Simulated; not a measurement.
# Angle-resolved view of the (001) face of NaBi (slab Na3Bi2)

Aim: the bands that angle-resolved photoemission would see on the (001) face of NaBi (slab Na3Bi2), and the vacuum level. Spin–orbit coupling is left out of the bands unless a step names it.

Main program and level: unnamed code; DFT, LDA, plane-wave PAW, default files, scalar-relativistic.

## Step 1: Set-up

Symmetry: P4/mmm, No. 123, tetragonal system. Conventional cell: a = 3.405 Å, b = 3.405 Å, c = 4.867 Å, α = 90.00°, β = 90.00°, γ = 90.00°. Nearest to Bi lie 4 Bi at 3.41 Å and 8 Na at 3.42 Å. Na has 4 Na at 3.41 Å and 8 Bi at 3.42 Å nearest. Farther neighbours are not listed.

Structure file:

```cif
data_structure
_symmetry_space_group_name_H-M 'P 1'
_symmetry_Int_Tables_number 1
_cell_length_a 3.4052
_cell_length_b 3.4052
_cell_length_c 4.8671
_cell_angle_alpha 90.000
_cell_angle_beta 90.000
_cell_angle_gamma 90.000
_cell_volume 56.44
loop_
_atom_site_label
_atom_site_type_symbol
_atom_site_fract_x
_atom_site_fract_y
_atom_site_fract_z
_atom_site_occupancy
Bi1 Bi 0.00000 0.00000 0.00000 1
Na2 Na 0.50000 0.50000 0.50000 1
```

## Step 2: The crystal that the slab is cut from

The crystal itself, as given and without relaxation, is the reference for what the surface changes.

The input, input.yaml:

```yaml
crystal:
  lattice:
    - [3.40520362, 0.0, 0.0]
    - [0.0, 3.40520362, 0.0]
    - [0.0, 0.0, 4.86713862]
  atoms:
    - { symbol: Bi, position: [0.0, 0.0, 0.0] }
    - { symbol: Na, position: [0.5, 0.5, 0.5] }
kpoints:
  mp_grid: { grid: [12, 12, 8] }
scf:
  occupations: { method: fermi_dirac, width: 0.05 }
  n_extra_bands: 12
hamiltonian:
  xc: lda
  pseudopotentials: { kind: paw }
output:
  forces: true
  stress: true
  efg: { contact_densities: true }
  dos:
    projected: true
    de: 0.05
    e_range: [-30, 12]
    nscf_kmesh: { grid: [16, 16, 12] }
```

Command:

```sh
$ dft run input.yaml --threads 2 --pin off --max-ram 4096MiB --backend cpu --events-out ev --progress --plain --runs-dir out
```

Numbers of over 12 decimals in the logs are rounded to 6 here.

What it wrote:

```text
scf.n_extra_bands = 12 over 12 filled bands (N_el = 24.0): the run solves 24 bands
Bi: output.efg is read without spin–orbit coupling, which moves field gradients at and beside such atoms by some per cent and up to a factor of two; PAW files take it under magnetization.noncollinear and magnetization.spin_orbit
Engine: dft, x86_64-unknown-linux-gnu
Pseudopotentials: kind: paw
Pseudopotential: Bi, paw, valence charge 15, recommended cutoff 420 eV (normal), Bi.paw
Pseudopotential: Na, paw, valence charge 9, recommended cutoff 420 eV (normal), Na.paw
Functional definition: SPW92
  exchange = slater_x
  correlation = pw_c
Crystal: 2 atoms, lattice volume = 56.436 Å³
Basis set: ecut = 420 eV, 1093 PW (Γ)
Bands: 24, of which v1, the nominal top of the filled ones, is band 12 counted from 1 (11 counted from 0)
Symmetry: 16 space group operations
Space group: P4/mmm (ITA 123), of the structure as read, at distance tolerance 3.8e-5 Å
k-points: 140 of 1152
Non-local potential: Bi, projectors of the file, l = 0: 2, l = 1: 2, l = 2: 2, l = 3: 2
Non-local potential: Na, projectors of the file, l = 0: 3, l = 1: 2, l = 2: 1
PAW form: soft (Blöchl's): semilocal exchange-correlation on the pseudo side does not see the compensation charge
PAW frozen core: Bi, regenerated for the run's functional, and the local potential with it (the file was generated under x = pbe(κ = 0.804, μ = 0.219515), c = pbe(β = 0.066725))
PAW frozen core: Na, regenerated for the run's functional, and the local potential with it (the file was generated under x = pbe(κ = 0.804, μ = 0.219515), c = pbe(β = 0.066725))
PAW one-centre angular grid: Bi, 590 points (default); XC on 64 Gauss nodes
PAW one-centre angular grid: Na, 110 points (default); XC on 64 Gauss nodes
Initial density: superposition of atomic densities (neutral atoms: chi_scale 0, normalization atom), corrected by the library's trained network
Initial wavefunctions: pseudopotential atomic-orbital guess
Functional: x = slater, c = lda
SCF iter   1: F=—  HF=-13553.156077 eV  |F-HF|=—  |Δ(HF+E_count)|=         —  Δρ=6.06e-3  dr2=1.90e-2  ethr=1.77e-3  ⟨swp⟩=6.0  Hψ=15392  notcnv=0  defer=347
preconditioner: auto → Kerker (q_TF=auto, 2.366 Å⁻¹)  [metal: Δε(μ)=0.077 eV  Ē_g=14.706 eV  σ=0.050 eV  W_gap=0.35  n_scr=14 (ndim 8)  ℏωp=12.1 eV  f_vac=0.000  D(μ)=0.77/eV (n_scr^D=2)]
SCF iter   2: F=—  HF=-13553.148424 eV  |F-HF|=—  |Δ(HF+E_count)|=   7.65e-3  Δρ=2.85e-3  dr2=7.81e-3  ethr=7.93e-5  ⟨swp⟩=2.6  Hψ=5763  notcnv=0  defer=642
SCF iter   3: F=—  HF=-13553.146106 eV  |F-HF|=—  |Δ(HF+E_count)|=   2.32e-3  Δρ=8.80e-4  dr2=1.60e-3  ethr=3.25e-5  ⟨swp⟩=1.8  Hψ=2989  notcnv=0  defer=642
SCF iter   4: F=—  HF=-13553.145596 eV  |F-HF|=—  |Δ(HF+E_count)|=   5.10e-4  Δρ=3.10e-4  dr2=1.99e-4  ethr=6.67e-6  ⟨swp⟩=1.7  Hψ=2715  notcnv=0  defer=642
SCF iter   5: F=—  HF=-13553.145532 eV  |F-HF|=—  |Δ(HF+E_count)|=   6.35e-5  Δρ=1.47e-4  dr2=2.64e-5  ethr=8.30e-7  ⟨swp⟩=1.8  Hψ=2742  notcnv=0  defer=642
SCF iter   6: F=—  HF=-13553.145518 eV  |F-HF|=—  |Δ(HF+E_count)|=   1.47e-5  Δρ=3.38e-5  dr2=1.01e-6  ethr=1.10e-7  ⟨swp⟩=1.8  Hψ=2726  notcnv=0  defer=642
SCF iter   7: F=-13553.145518 eV  HF=-13553.145518 eV  |F-HF|=4.56e-8  |Δ(HF+E_count)|=   4.67e-8  Δρ=9.66e-6  dr2=8.29e-8  ethr=4.17e-10  ⟨swp⟩=10.4  Hψ=19251  notcnv=0
SCF 1 converged in 7 iterations: F = -13553.145518 eV  dr2 = 8.29e-8
  greatest PAW one-centre occupation: 0.999 electrons in one spin orbital (limit 2), on the Na atom at site 1 (counted from 0), in its partial waves of l = 0
NSCF: frozen V_eff on 315 k-points
SCF converged after 7 iterations
Free energy (F): -13553.145518 eV
Harris-Foulkes:  -13553.145518 eV  (|F-HF|=4.56e-8)
Internal energy: -13553.139805 eV  (E = F + TS)
E sigma→0 (E₀):  -13553.142661 eV
Entropy (-TS):   -0.005712 eV (-2.856 meV/atom)
Fermi energy:    7.418208 eV
--- Per-component energies (eV) ---
  E_band       = -324.708389
  E_kinetic    = 424.533126
  E_local      = -2782.854736  (includes V_loc(G=0)·N_el)
  E_nonlocal   = 679.295265
  E_hartree    = 939.010951
  E_xc         = -188.520593
  E_vxc        = -194.180591  (∫ρ·V_xc dr)
  E_paw        = -10597.644516  (= ΣΔE_a)
  E_vpaw       = -329.520947  (= ΣTr[D̂ρ^β])
  E_aug_tail   = -0.000557  (compensation charges beyond the density's cutoff)
  E_ewald      = -2027.094751
  E_core_change = 0.136005  (= ΣΔE_core)
  E_smearing   = -0.005712  (= −TS)
  E_closure    = 0.000000  (closes the sum)
  Σ components = -13553.145518   (vs F -13553.145518, Δ=0.00e0)
--- Forces (eV/Å), atoms counted from 1 ---
  atom   1  Bi    -0.00000000     0.00000000     0.00000000
  atom   2  Na     0.00000000    -0.00000000    -0.00000000
  max |Σ_I F_I| component: 9.08e-29 eV/Å
--- Stress (GPa, compression-positive) ---
       -2.280999       0.000000       0.000000
        0.000000      -2.280999       0.000000
        0.000000       0.000000      -1.416203
  P = ⅓ Tr σ = -1.9927 GPa (-19.927 kbar)
--- PAW observables at the nuclei: V_zz in 10²¹ V/m², potentials from the cell's mean, atoms counted from 1 ---
  atom   1  Bi V_zz =   -69.998243   η = 0.0000   by run symmetry: allowed
            electrostatic potential = -17827.494733 V   contact ρ = 17837430.429460 e/Å³
  atom   2  Na V_zz =    -0.272851   η = 0.0000   by run symmetry: allowed
            electrostatic potential = -979.548386 V   contact ρ = 5837.472035 e/Å³
--- Band table (eV; the first three rows and the last of 140) ---
  k-point 0: bands = [... 8 lower, -14.8713, -4.5348, 5.4699, 7.8638, 10.3538, 10.3538, 13.7037, 14.2681, ... 8 higher]
  k-point 1: bands = [... 8 lower, -14.8712, -4.5095, 4.9009, 8.6918, 10.3774, 10.3774, 13.7623, 14.3486, ... 8 higher]
  k-point 2: bands = [... 8 lower, -14.8711, -4.4467, 4.0593, 10.3085, 10.4362, 10.4362, 13.9158, 14.5903, ... 8 higher]
  k-point 139: bands = [... 8 lower, -14.8106, -1.3855, 5.1051, 5.1051, 7.2852, 10.5328, 11.0118, 11.0118, ... 8 higher]
```

Elapsed: 4.9 s, on 2 threads of AMD EPYC 9R45, shared host; peak memory 0.53 GiB; 8.9 s of CPU time.

In the SCF lines HF is the Harris–Foulkes energy and dr2 the Hartree energy of the density residual, in eV; the loop may stop once dr2 is under the threshold and the program's other checks hold. Hψ counts applications of the Hamiltonian.

This step gave:

```yaml
free_energy: -13553.1455 eV
energy_at_zero_smearing: -13553.1427 eV
smearing_term_ts: 0.005712 eV
fermi_energy: 7.418 eV
symmetry_operations: 16
pressure: -1.993 GPa
zero_of_energy: Fermi level
share_of_occupied_states_in_no_projected_shell: 0.0027 of the occupied states in the window
dos_at_the_fermi_level: 0.7391 states/eV/cell
```

Recipe: projected DOS times atomic cross section and asymmetry factor (unpolarised light, 54.7° from the beam), occupied states only, Fermi edge at 20 K, a Lorentzian width of 0.1 eV growing by 0.08 eV per eV of binding energy, and a resolution of 0.1 eV. Curves are cut 10 eV under the photon energy, above any shell that the free atom's threshold puts out of reach, or at the lower edge of the window: 11.2 eV at 21.2 eV, 25.9 eV at 100 eV, 25.9 eV at 1486.7 eV, 25.9 eV at 2150 eV and 25.9 eV at 5414.7 eV. Matrix elements of the solid and inelastic losses aren't modelled, nor non-dipole terms, which matter above 3 keV.

How the area divides among the shells (%):

```
shell  21.2 eV  100 eV  1486.7 eV  2150 eV  5414.7 eV
Bi 6s     11.7     0.4        2.4      2.6        4.7
Bi 6p     87.6     0.8        3.0      3.5        5.7
Bi 5d      0.0    47.1       88.9     90.7       88.6
Na 2p      0.0    51.7        5.6      3.2        0.9
```

Cross sections used, in Mb an electron:

```
shell  21.2 eV  100 eV  1486.7 eV  2150 eV  5414.7 eV
Bi 6s     0.44   0.016     5.5e-4   3.0e-4     6.3e-5
Bi 6p      1.4   0.019     3.6e-4   2.0e-4     3.9e-5
Bi 5d        -    0.42     0.0041   0.0021     2.3e-4
Na 2p        -    0.79     4.4e-4   1.2e-4     4.1e-6
```

At the Fermi level the DOS is 0.74 states/eV a cell, and on the broadened curves Bi 6p holds 90 % of the total there.

## Step 3: Relaxation

System of this step: Na3Bi2. The cell holds 5 atoms: 3 Na and 2 Bi. Its edges and angles: a = 3.405 Å, b = 3.405 Å, c = 25.734 Å, α = 90.0°, β = 90.0°, γ = 90.0°. It derives from NaBi. How the cell was made: not stoichiometric; both faces alike. Regions: L1, 1 atom (1 Na); L2, 1 atom (1 Bi); L3, 1 atom (1 Na); rest, 2 atoms (1 Bi and 1 Na). Vacuum lies along c.

The cut or typed positions aren't at rest, and spectra shift with geometry, so the relaxation comes first. 1 atoms are held to stand for the bulk.

The input, input.yaml:

```yaml
crystal:
  lattice:
    - [3.40520362, 0.0, 0.0]
    - [0.0, 3.40520362, 0.0]
    - [0.0, 0.0, 25.73427724]
  atoms:
    - { symbol: Na, position: [0.5, 0.5, 0.689130574] }
    - { symbol: Bi, position: [1.0, 1.0, 0.594565287] }
    - { symbol: Na, position: [0.5, 0.5, 0.5] }
    - { symbol: Bi, position: [1.0, 1.0, 0.405434713] }
    - { symbol: Na, position: [0.5, 0.5, 0.310869426] }
kpoints:
  mp_grid: { grid: [10, 10, 1] }
scf:
  occupations: { method: fermi_dirac, width: 0.05 }
  n_extra_bands: 8
hamiltonian:
  xc: lda
  pseudopotentials: { kind: paw }
output:
  forces: true
  write_potential: true
  volumetric_format: []
relax:
  f_tol: 0.03
  max_steps: 45
  constraints: [{ sites: [2] }]
```

What it wrote:

```text
[...]
Crystal: 5 atoms, lattice volume = 298.400 Å³
Basis set: ecut = 420 eV, 5835 PW (Γ)
Bands: 37, of which v1, the nominal top of the filled ones, is band 29 counted from 1 (28 counted from 0)
Symmetry: 16 space group operations
[...]
k-points: 21 of 100
[...]
SCF iter   1: F=—  HF=-28572.565878 eV  |F-HF|=—  |Δ(HF+E_count)|=         —  Δρ=5.13e-3  dr2=7.98e-1  ethr=1.77e-3  ⟨swp⟩=9.9  Hψ=3814  notcnv=0  defer=5
[...]
SCF iter   6: F=-28572.474772 eV  HF=-28572.474772 eV  |F-HF|=4.19e-8  |Δ(HF+E_count)|=   1.53e-5  Δρ=2.12e-5  dr2=2.63e-6  ethr=3.95e-8  ⟨swp⟩=9.5  Hψ=6194  notcnv=0
SCF 1 converged in 6 iterations: F = -28572.474772 eV  dr2 = 2.63e-6
[...]
relax step   1: F+E_penalty+E_count = -28572.47477156 eV  Δ(F+E_penalty+E_count) = +0.000e0 eV  max|allowed force component| = 3.474e-1 eV/Å  Δτ_max = 0.0000 Å  (6 SCF iters, dr2 threshold 2.25e-5 eV, accepted)
[...]
iter 1 solved again at ethr=1.41e-4 eV; its pass at ethr=3.10e-3 eV (dr2=8.06e-2 eV) is discarded
[...]
SCF iter   6: F=-28572.565911 eV  HF=-28572.565911 eV  |F-HF|=2.18e-7  |Δ(HF+E_count)|=   2.15e-6  Δρ=9.07e-6  dr2=2.83e-7  ethr=1.32e-8  ⟨swp⟩=11.0  Hψ=6393  notcnv=0
SCF 2 converged in 6 iterations: F = -28572.565911 eV  dr2 = 2.83e-7
relax step   2: F+E_penalty+E_count = -28572.56591083 eV  Δ(F+E_penalty+E_count) = -9.114e-2 eV  max|allowed force component| = 2.012e-1 eV/Å  Δτ_max = 0.1933 Å  (6 SCF iters, dr2 threshold 7.54e-6 eV, accepted)
SCF iter   1: F=—  HF=-28572.610094 eV  |F-HF|=—  |Δ(HF+E_count)|=         —  Δρ=1.92e-3  dr2=1.18e-1  ethr=9.11e-4  ⟨swp⟩=5.3  Hψ=2016  notcnv=0  defer=30
[...]
SCF iter   6: F=-28572.600529 eV  HF=-28572.600530 eV  |F-HF|=2.08e-7  |Δ(HF+E_count)|=   7.86e-8  Δρ=1.22e-5  dr2=3.71e-7  ethr=4.44e-9  ⟨swp⟩=10.8  Hψ=6472  notcnv=0
SCF 3 converged in 6 iterations: F = -28572.600529 eV  dr2 = 3.71e-7
relax step   3: F+E_penalty+E_count = -28572.60052938 eV  Δ(F+E_penalty+E_count) = -3.462e-2 eV  max|allowed force component| = 8.009e-2 eV/Å  Δτ_max = 0.1904 Å  (6 SCF iters, dr2 threshold 2.53e-6 eV, accepted)
[...]
relax step   4: F+E_penalty+E_count = -28572.60272987 eV  Δ(F+E_penalty+E_count) = -2.200e-3 eV  max|allowed force component| = 3.364e-2 eV/Å  Δτ_max = 0.0664 Å  (6 SCF iters, dr2 threshold 1.02e-6 eV, accepted)
SCF iter   1: F=—  HF=-28572.603849 eV  |F-HF|=—  |Δ(HF+E_count)|=         —  Δρ=4.06e-4  dr2=3.68e-3  ethr=7.59e-5  ⟨swp⟩=4.2  Hψ=1582  notcnv=0  defer=44
[...]
SCF iter   5: F=-28572.603404 eV  HF=-28572.603404 eV  |F-HF|=8.37e-10  |Δ(HF+E_count)|=   1.44e-7  Δρ=2.83e-6  dr2=8.55e-8  ethr=1.75e-10  ⟨swp⟩=9.1  Hψ=5384  notcnv=0
SCF 5 converged in 5 iterations: F = -28572.603404 eV  dr2 = 8.55e-8
relax step   5: F+E_penalty+E_count = -28572.60340434 eV  Δ(F+E_penalty+E_count) = -6.745e-4 eV  max|allowed force component| = 1.513e-3 eV/Å  Δτ_max = 0.0206 Å  (5 SCF iters, accepted)
NSCF: frozen V_eff on 21 k-points
the band table was solved once a step of the walk had ended and its energy, with any forces and stress, was formed, with the checks that follow a solve (4105 applications of the Hamiltonian). They found nothing against the state; the energy, forces and stress were not computed again (output.eigenvalues in the input reference)
WARN: The output density's exchange-correlation potential varies sharply where the density is thin. Do not read a vacuum level from v_tot or v_xc, or from such a field of the output density. On a cell that repeats whose density bears no net charge and no dipole along the vacuum's axis use v_es (v_loc + v_h of the components); under efield.dipole_correction with no amplitude use v_es + v_field, which holds any externa [...]
SCF converged after 5 iterations
Free energy (F): -28572.603404 eV
[...]
Internal energy: -28572.585535 eV  (E = F + TS)
E sigma→0 (E₀):  -28572.594470 eV
Entropy (-TS):   -0.017869 eV (-3.574 meV/atom)
Fermi energy:    1.694083 eV
[...]
--- Forces (eV/Å), atoms counted from 1 ---
  atom   1  Na     0.00000000     0.00000000     0.00082353
  atom   2  Bi     0.00000000     0.00000000     0.00151335
  atom   3  Na    -0.00000000    -0.00000000     0.00000000
  atom   4  Bi     0.00000000     0.00000000    -0.00151335
  atom   5  Na     0.00000000     0.00000000    -0.00082353
  max |Σ_I F_I| component: 2.17e-19 eV/Å
--- Band table (eV; the first three rows and the last of 21) ---
  k-point 0: bands = [... 25 lower, -1.4581, 0.8565, 1.5031, 3.5399, 4.2122, 4.4560, 4.4560, 4.5643, ... 4 higher]
  k-point 1: bands = [... 25 lower, -1.3326, 0.9680, 1.6185, 3.0535, 3.2475, 3.7430, 4.3517, 4.5750, ... 4 higher]
  k-point 2: bands = [... 25 lower, -0.9703, 0.8259, 1.1682, 1.5492, 2.0085, 4.0833, 4.7266, 4.9107, ... 4 higher]
  k-point 20: bands = [... 25 lower, -1.0040, -0.8715, -0.8715, 1.5476, 2.4614, 4.0831, 4.4312, 5.2555, ... 4 higher]
--- Relaxed structure (5 steps of the walk, 5 accepted, 0 SCFs on fresh bases) ---
  F+E_penalty+E_count = -28572.60340434 eV   max|allowed force component| = 1.513e-3 eV/Å
  atoms:
    - { symbol: Na, position: [0.5, 0.5, 0.672986] }
    - { symbol: Bi, position: [1.0, 1.0, 0.590598] }
    - { symbol: Na, position: [0.5, 0.5, 0.5] }
    - { symbol: Bi, position: [1.0, 1.0, 0.409402] }
    - { symbol: Na, position: [0.5, 0.5, 0.327014] }
```

Elapsed: 8.9 s, on 2 threads; peak memory 0.63 GiB; 17 s of CPU time.

The steps of the relaxation:

```
step  energy less that of the first step (eV)  largest force component (eV/Å)
   1                                   0.0000                          0.3474
   2                                  -0.0911                          0.2012
   3                                  -0.1258                          0.0801
   4                                  -0.1280                          0.0336
   5                                  -0.1286                          0.0015
```

Forces are held to the 16 operations that the run works with; a distortion that breaks them can't arise in this run.

The atoms that moved most (Å):

```
atom     dx     dy      dz  length
 Na1  0.000  0.000  -0.415   0.415
 Na5  0.000  0.000   0.415   0.415
 Bi2  0.000  0.000  -0.102   0.102
 Bi4  0.000  0.000   0.102   0.102
```

Final coordinates:

```xyz
5
Lattice="3.4052 0.0000 0.0000 0.0000 3.4052 0.0000 0.0000 0.0000 25.7343" Properties=species:S:1:pos:R:3
Na    1.7026    1.7026   17.3188
Bi    3.4052    3.4052   15.1986
Na    1.7026    1.7026   12.8671
Bi    3.4052    3.4052   10.5357
Na    1.7026    1.7026    8.4155
```

This step gave:

* free energy: -28572.6034 eV
* energy at zero smearing: -28572.5945 eV
* smearing term TS: 0.01787 eV
* Fermi energy: 1.694 eV
* work function, upper face: 2.899 eV
* work function, lower face: 2.899 eV

The relaxation ends 26 meV an atom lower, with a largest force component of 0.0015 eV/Å on the free atoms.

[end of part 1 of 3]

[Logs are printed without paths, hosts, clocks, repeated set-up lines and the standing remarks that a program may print on its own settings, such as how far it seeks lower states.]

[Hosts, paths, dates, database ids (printed as entryN), source tags and the programs' standing remarks are cut or masked in the printed files.]

[Maps of the electrostatic potential energy from the program leave out the sawtooth potential of an applied field or a dipole correction, so their vacuum need not be flat; work functions include it.]
